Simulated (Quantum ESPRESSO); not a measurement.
TiC (Fm-3m), space group Fm-3m: a2F against phonon energy.

Method: DFT PBE, scalar-relativistic, plane waves, PseudoDojo 0.4.1 norm-conserving pseudopotentials (Quantum ESPRESSO 7.5). Settings: cutoff 1142.9 eV, cold occupations, smearing width 0.2721 eV, n Wannier 10, projections Ti: s;d, C: s;p, frozen window top 2.5 eV over the Fermi level, coarse k mesh 9×9×9, 3×3×3 q-mesh, 9×9×9 k-mesh, fine q mesh 13×13×13, fine mesh 26×26×26, delta width 0.1 eV, window 0.41 eV. The program's warnings: WARNING WARNING WARNING. The last refinement of the mesh moved the resistivity by 19 %, so it is not converged, and no rank of the meshes against a measured value means much. The q mesh of ph.x (3×3×3), the k mesh and smearing of the ground state (9×9×9) and EPW's coarse k mesh (9×9×9) were not varied. Only scattering by harmonic phonons counts; impurities, grain boundaries and thermal expansion are left out, and μ* is typed.

The a2F has structure finer than the step of the table below, so its rows give means over 5 meV, whole bins alone (the curve runs from 0.203 to 101 meV). Peaks (meV: height): 35.1: 0.228, 63.5: 0.905, 70.0: 0.261, 73.2: 0.259.

Table of a2F by phonon energy; means over each step:

| phonon energy (meV) | a2F |
| --- | --- |
| 5 | 0.00193 |
| 10 | 0.00399 |
| 15 | 0.00777 |
| 20 | 0.0111 |
| 25 | 0.0182 |
| 30 | 0.0395 |
| 35 | 0.131 |
| 40 | 0.0436 |
| 45 | 0.0379 |
| 50 | 0.00969 |
| 55 | 0 |
| 60 | 0.0317 |
| 65 | 0.502 |
| 70 | 0.180 |
| 75 | 0.136 |
| 80 | 0.0567 |
| 85 | 0.0185 |
| 90 | 1.1e-5 |

Read off the main features.

λ = 2∫α²F(ω)/ω dω weights soft modes most: the lower half of the spectrum holds 20 % of the area but 36 % of λ. The coupling constant from the curve is λ = 0.23; modes below 63.5 meV give half. Distinct peaks of the a2F stand at 35.1, 63.5, 70.0 and 73.2 meV; the one at 63.5 meV is strongest.

Wall times in the study that this comes from, which may hold more runs than are used here (PBE, TiC, 2 atoms, cutoff 1142.9 eV), all on 8 MPI ranks of Arm Neoverse N1, shared host:

| program | run | k-mesh | q-mesh | fine q-mesh | dense mesh | runs | wall time |
| --- | --- | --- | --- | --- | --- | --- | --- |
| Quantum ESPRESSO's pw.x | cell relaxation | 9×9×9 | – | – | – | 1 | 37 s |
| Quantum ESPRESSO's pw.x | SCF | 9×9×9 | – | – | – | 1 | 13 s |
| Quantum ESPRESSO's ph.x | phonons by linear response | 9×9×9 | 3×3×3 | – | – | 1 | 15 min |
| Quantum ESPRESSO's pw.x | bands at fixed density | – | – | – | – | 1 | 11 s |
| Quantum ESPRESSO's pw.x | states at fixed density | 9×9×9 | – | – | – | 1 | 3.2 min |
| Quantum ESPRESSO's epw.x | Wannier functions and couplings on the coarse meshes | 9×9×9 | 3×3×3 | – | – | 1 | 30 min |
| Quantum ESPRESSO's epw.x | Eliashberg function and coupling | 9×9×9 | 3×3×3 | 8×8×8 | 16×16×16 | 1 | 4.3 min |
| Quantum ESPRESSO's epw.x | resistivity from the Boltzmann equation | 9×9×9 | 3×3×3 | 10×10×10 | 20×20×20 | 1 | 4.8 min |
| Quantum ESPRESSO's epw.x | resistivity from the Boltzmann equation (altered settings) | 9×9×9 | 3×3×3 | 8×8×8 | 8×8×8 | 1 | 48 s |
| Quantum ESPRESSO's epw.x | resistivity from the Boltzmann equation | 9×9×9 | 3×3×3 | 13×13×13 | 26×26×26 | 1 | 10 min |
| Quantum ESPRESSO's epw.x | Eliashberg function and coupling | 9×9×9 | 3×3×3 | 13×13×13 | 26×26×26 | 2 | 4.8 to 12 min each |
| Quantum ESPRESSO's epw.x | resistivity from the Boltzmann equation | 9×9×9 | 3×3×3 | 16×16×16 | 32×32×32 | 1 | 14 min |
| Quantum ESPRESSO's epw.x | Eliashberg function and coupling | 9×9×9 | 3×3×3 | 16×16×16 | 32×32×32 | 1 | 27 s |

Each time is that of one step. Some steps read the files of earlier runs, which need not all be listed here.

[Hosts, paths, dates, database ids (printed as entryN), source tags and the programs' standing remarks are cut or masked in the printed files.]
